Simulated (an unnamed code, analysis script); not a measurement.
# CmBi: magnetic anisotropy by several levels

Which way do the moments of CmBi point, and how firm is the answer?

Calculated with the unnamed code; PBE with U = 1 eV on Cm f (ortho-atomic projectors), PAW set soft_2.

Report form: the programs' logs are mostly left out.

In doubt: an open 5f shell, unless half filled, can sit in one of many states, so energies may not be the lowest and differences between runs may mislead; warnings of the run leave room for a lower electronic state (step 4), so energies may not be the lowest and differences between runs may mislead.

## (1) Starting point

Symmetry: Fm-3m, No. 225, cubic system. Conventional cell: a = 6.328 Å, b = 6.328 Å, c = 6.328 Å, α = 90.00°, β = 90.00°, γ = 90.00°. Nearest to Cm lie 6 Bi at 3.16 Å. Nearest to Bi lie 6 Cm at 3.16 Å. Farther neighbours are not listed.

As a file:

```cif
data_structure
_symmetry_space_group_name_H-M 'Fm-3m'
_symmetry_Int_Tables_number 225
_cell_length_a 6.3280
_cell_length_b 6.3280
_cell_length_c 6.3280
_cell_angle_alpha 90.000
_cell_angle_beta 90.000
_cell_angle_gamma 90.000
_cell_volume 253.40
loop_
_atom_site_label
_atom_site_type_symbol
_atom_site_symmetry_multiplicity
_atom_site_Wyckoff_symbol
_atom_site_fract_x
_atom_site_fract_y
_atom_site_fract_z
_atom_site_occupancy
Cm1 Cm 4 b 0.50000 0.00000 0.00000 1
Bi1 Bi 4 a 0.00000 0.00000 0.00000 1
```

## (2) Collinear start 1: ferro +

The order that a run ends on hangs on its start, so several orders are typed, some in doubled cells, and the lowest is carried on. The program's own search can turn an unstable start over.

input.yaml reads:

```yaml
crystal:
  lattice:
    - [0.0, 3.164, 3.164]
    - [3.164, 0.0, 3.164]
    - [3.164, 3.164, 0.0]
  atoms:
    - { symbol: Cm, position: [0.5, 0.5, 0.5], spin: 7.0 }
    - { symbol: Bi, position: [0.0, 0.0, 0.0] }
magnetization:
  spin_polarized: true
kpoints:
  mp_grid: { grid: [6, 6, 6] }
hamiltonian:
  xc: pbe
  hubbard:
    projectors: ortho-atomic
    sites: [{ species: Cm, l: f, u_eff: 1.0 }]
scf:
  occupations: { method: fermi_dirac, width: 0.03 }
  max_iter: 120
  convergence: { dr2_threshold: 1.0e-08 }
output:
  write_density: true
  write_potential: true
  elf: true
  volumetric_format: npy
```

Started as:

```sh
$ dft run input.yaml --threads 1 --pin off --max-ram 2048MiB --backend cpu --events-out ev --progress --plain --runs-dir out
```

Run time: 3.8 s. Hardware: 1 thread of Arm Neoverse V2, shared host; peak memory 0.42 GiB.

It ends ferromagnetic, with 6.83 μB on the largest site.

## (3) Collinear start 2: antiferro q=(0,1/2,1/2) +-

The density is converged from the given moments; the state reached depends on that start.

input.yaml, the sections that differ from step 2:

```yaml
crystal:
  lattice:
    - [0.0, 3.164, 3.164]
    - [6.328, 0.0, 6.328]
    - [6.328, 3.164, 3.164]
  atoms:
    - { symbol: Cm, position: [0.5, 0.0, 0.5], spin: 7.0 }
    - { symbol: Cm, position: [0.5, 0.5, 0.5], spin: -7.0 }
    - { symbol: Bi, position: [0.0, 0.0, 0.0] }
    - { symbol: Bi, position: [0.0, 0.5, 0.0] }
kpoints:
  mp_grid: { grid: [6, 3, 6] }
# magnetization, hamiltonian, scf: as in step 2
# output: removed
```

Run time: 10 s. Hardware: 1 thread; peak memory 0.65 GiB.

It ends antiferromagnetic, with 6.82 μB on the largest site.

## (4) Collinear start 3: antiferro q=(0,0,1/2) +-

This run holds the same structure in another cell (b 8.949 → 4.475 Å, c 7.750 → 8.949 Å, α 30.0 → 60.0°, β 54.7 → 60.0°).

input.yaml, the sections that differ from step 3:

```yaml
crystal:
  lattice:
    - [0.0, 3.164, 3.164]
    - [3.164, 0.0, 3.164]
    - [6.328, 6.328, 0.0]
  atoms:
    - { symbol: Cm, position: [0.5, 0.5, 0.25], spin: 7.0 }
    - { symbol: Cm, position: [0.5, 0.5, 0.75], spin: -7.0 }
    - { symbol: Bi, position: [0.0, 0.0, 0.0] }
    - { symbol: Bi, position: [0.0, 0.0, 0.5] }
kpoints:
  mp_grid: { grid: [6, 6, 3] }
# magnetization, hamiltonian, scf: as in step 3
```

Wall time 8.6 s (1 thread); peak memory 0.59 GiB.

It ends antiferromagnetic, with 6.84 μB on the largest site.

## (5) Which start is lowest

```
               typed order  atoms        final state  energy (meV/atom)  largest moment (μB)
                   ferro +      2      ferromagnetic               0.00                 6.83
antiferro q=(0,1/2,1/2) +-      4  antiferromagnetic               1.16                 6.82
  antiferro q=(0,0,1/2) +-      4  antiferromagnetic               2.25                 6.84
```

The session goes on from the lowest state with moments found, typed ferro +.

Spin moment in the atom's sphere by atom:

```
atom  spin moment in the atom's sphere (μB)
 Cm1                                   6.83
 Bi2                                  -0.08
```

Tables count atoms from 1; parts of the log count from 0.

## (6) Mesh refined

Levels at the Fermi energy are partly filled, so moments and energy differences can hang on the k-mesh, and the state is solved again on a denser one.

input.yaml, the sections that differ from step 4:

```yaml
crystal:
  lattice:
    - [0.0, 3.164, 3.164]
    - [3.164, 0.0, 3.164]
    - [3.164, 3.164, 0.0]
  atoms:
    - { symbol: Cm, position: [0.5, 0.5, 0.5], spin: 6.83 }
    - { symbol: Bi, position: [0.0, 0.0, 0.0] }
kpoints:
  mp_grid: { grid: [11, 11, 11] }
basis:
  ecutwfc: 420.0
checkpoint:
  read: start
  write: ck
  compress: false
  write_wavefunctions: false
  write_every: 100000
# magnetization, hamiltonian, scf: as in step 4
```

Started as:

```sh
$ dft run input.yaml --threads 4 --pin off --max-ram 8192MiB --backend cpu --events-out ev --progress --plain --runs-dir out
```

Elapsed: 2.1 s, on 4 threads; peak memory 0.55 GiB.

Spin moment in the atom's sphere by atom:

```
atom  spin moment in the atom's sphere (μB)
 Cm1                                   6.83
 Bi2                                  -0.08
```

The run ends ferromagnetic, with a net moment of 6.99 μB a cell.

The folder named start holds the saved collinear state.

## (7) Moments along [001], mesh 4×4×4

Spin–orbit coupling ties the moments to the lattice. One self-consistent run is made for each direction, alike in all else.

input.yaml, the sections that differ from step 6:

```yaml
crystal:
  lattice:
    - [0.0, 3.164, 3.164]
    - [3.164, 0.0, 3.164]
    - [3.164, 3.164, 0.0]
  atoms:
    - { symbol: Cm, position: [0.5, 0.5, 0.5], spin: 6.83, spin_axis: [0.0, 0.0, 1.0] }
    - { symbol: Bi, position: [0.0, 0.0, 0.0] }
kpoints:
  mp_grid: { grid: [4, 4, 4] }
magnetization:
  noncollinear: true
  spin_orbit: true
output:
  hubbard: { sites: [{ species: Cm, l: f }] }
# hamiltonian, scf, basis, checkpoint: as in step 6
```

Started as:

```sh
$ dft run input.yaml --threads 1 --pin off --max-ram 2048MiB --backend cpu --events-out ev --progress --plain --runs-dir out
```

It took 23 s on 1 thread; peak memory 0.6 GiB.

It ends ferromagnetic, with 6.53 μB on the largest site. The orbital moment of Cm no. 1 has a size of 0.28 μB.

Orbital moment of the d or f shell by atom:

```
atom  x (μB)  y (μB)  z (μB)   size
 Cm1   0.000   0.000   0.275  0.275
```

## (8) Moments along [110], mesh 4×4×4

input.yaml: that of step 7 with these lines changed.

```diff
@@ -6,3 +6,3 @@
   atoms:
-    - { symbol: Cm, position: [0.5, 0.5, 0.5], spin: 6.83, spin_axis: [0.0, 0.0, 1.0] }
+    - { symbol: Cm, position: [0.5, 0.5, 0.5], spin: 6.83, spin_axis: [0.707107, 0.707107, 0.0] }
     - { symbol: Bi, position: [0.0, 0.0, 0.0] }
```

Run time: 30 s. Hardware: 1 thread; peak memory 0.63 GiB.

It ends ferromagnetic, with 6.52 μB on the largest site. The orbital moment of Cm no. 1 has a size of 0.28 μB.

## (9) Moments along [111], mesh 4×4×4

input.yaml: that of step 8 with these lines changed.

```diff
@@ -6,3 +6,3 @@
   atoms:
-    - { symbol: Cm, position: [0.5, 0.5, 0.5], spin: 6.83, spin_axis: [0.707107, 0.707107, 0.0] }
+    - { symbol: Cm, position: [0.5, 0.5, 0.5], spin: 6.83, spin_axis: [0.57735, 0.57735, 0.57735] }
     - { symbol: Bi, position: [0.0, 0.0, 0.0] }
```

Run time: 23 s. Hardware: 1 thread; peak memory 0.6 GiB.

It ends ferromagnetic, with 6.52 μB on the largest site. The orbital moment of Cm no. 1 has a size of 0.28 μB.

## (10) Moments along [001], mesh 5×5×5

The anisotropy is a small difference of large sums over k, so the mesh is changed to 5×5×5.

input.yaml: that of step 9 with these lines changed.

```diff
@@ -6,6 +6,6 @@
   atoms:
-    - { symbol: Cm, position: [0.5, 0.5, 0.5], spin: 6.83, spin_axis: [0.57735, 0.57735, 0.57735] }
+    - { symbol: Cm, position: [0.5, 0.5, 0.5], spin: 6.83, spin_axis: [0.0, 0.0, 1.0] }
     - { symbol: Bi, position: [0.0, 0.0, 0.0] }
 kpoints:
-  mp_grid: { grid: [4, 4, 4] }
+  mp_grid: { grid: [5, 5, 5] }
 hamiltonian:
```

Elapsed: 30 s, on 1 thread; peak memory 0.63 GiB.

It ends ferromagnetic, with 6.52 μB on the largest site. The orbital moment of Cm no. 1 has a size of 0.26 μB.

The spin–orbit runs not shown (2) differ from those above in the direction alone.

## (11) Spin and orbital moments

Atoms are numbered from 1 in the order of the input (the log counts from 0); those that repeat these sizes, with either sign, are left out. Spin and orbital moments of the d and f shells:

```
         method  basis   mesh  direction      atom  shell spin along it (μB)  orbital moment along it (μB)
self-consistent    PAW  4x4x4      [001]  Cm no. 1                     6.504                         0.275
self-consistent    PAW  4x4x4      [110]  Cm no. 1                     6.502                        0.2788
self-consistent    PAW  4x4x4      [111]  Cm no. 1                     6.502                        0.2777
self-consistent    PAW  5x5x5      [001]  Cm no. 1                     6.509                        0.2643
self-consistent    PAW  5x5x5      [110]  Cm no. 1                     6.508                        0.2632
self-consistent    PAW  5x5x5      [111]  Cm no. 1                     6.508                        0.2603
```

## (12) Summary of results

```yaml
shell_spin_of_cm_no_1_moments_001: 6.51 μB
orbital_moment_of_cm_no_1_along_its_axis_moments_001: 0.264 μB
```

What this shows: On Cm no. 1 the orbital moment is parallel to the spin and runs from 0.26 to 0.28 μB over directions and meshes. Energy differences between runs with 5f moments are listed as in doubt for this program, so their energies are not subtracted and no easy axis is named. The runs on the finest mesh spread over 1.1 meV a cell. Only this order was carried on, and the real compound can order otherwise.

[Logs and program files are shortened in this print: banners, set-up blocks, solver, clock and traceback lines can be left out without a mark of their own.]

[Logs are printed without paths, hosts, clocks, repeated set-up lines and the standing remarks that a program may print on its own settings, such as how far it seeks lower states.]

[Hosts, paths, dates, database ids (printed as entryN), source tags and the programs' standing remarks are cut or masked in the printed files.]
